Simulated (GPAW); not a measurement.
Records of electronic-structure calculations.

```xyz
2
Lattice="0.000 2.830 2.830 2.830 0.000 2.830 2.830 2.830 0.000" Properties=species:S:1:pos:R:3 pbc="T T T" subject="Optical response of AlAs" method="DFT, PBE, plane-wave PAW (GPAW data sets), scalar-relativistic, RPA, optical limit (and 1 further level or step)" program="GPAW 26.7.0" settings_of_one_run="response mesh 13×13×13, line width 0.12 eV, local field cutoff 70 eV, cutoff 550 eV, RPA kernel" cost="2 runs, 2 min in all on 1 thread of Arm Neoverse V1, shared host (the runs of this entry)" notes="Excitons and phonon-assisted transitions are missing; PBE gaps are as a rule too small, which pulls the onset down and ε∞ up. Distinct maxima of Im ε, read by a parabola through the highest points, lie at 4.20 eV (26), 4.76 eV (19), 5.50 eV (10) and 6.27 eV (8.0)." electronic_dielectric_constant_eps_infinity_mean_over_x_y_and_z_by_symmetry_where_fewer_were_run_rpa="8.55" main_peak_of_im_epsilon_first_axis="4.20 eV"
As    4.246    4.246    4.246
Al    0.000    0.000    0.000
```

[Machine, clock and banner lines and Python warnings are left out of the logs.]

[Logs are printed without paths, hosts, clocks, repeated set-up lines and the standing remarks that a program may print on its own settings, such as how far it seeks lower states.]

[Hosts, paths, dates, database ids (printed as entryN), source tags and the programs' standing remarks are cut or masked in the printed files.]
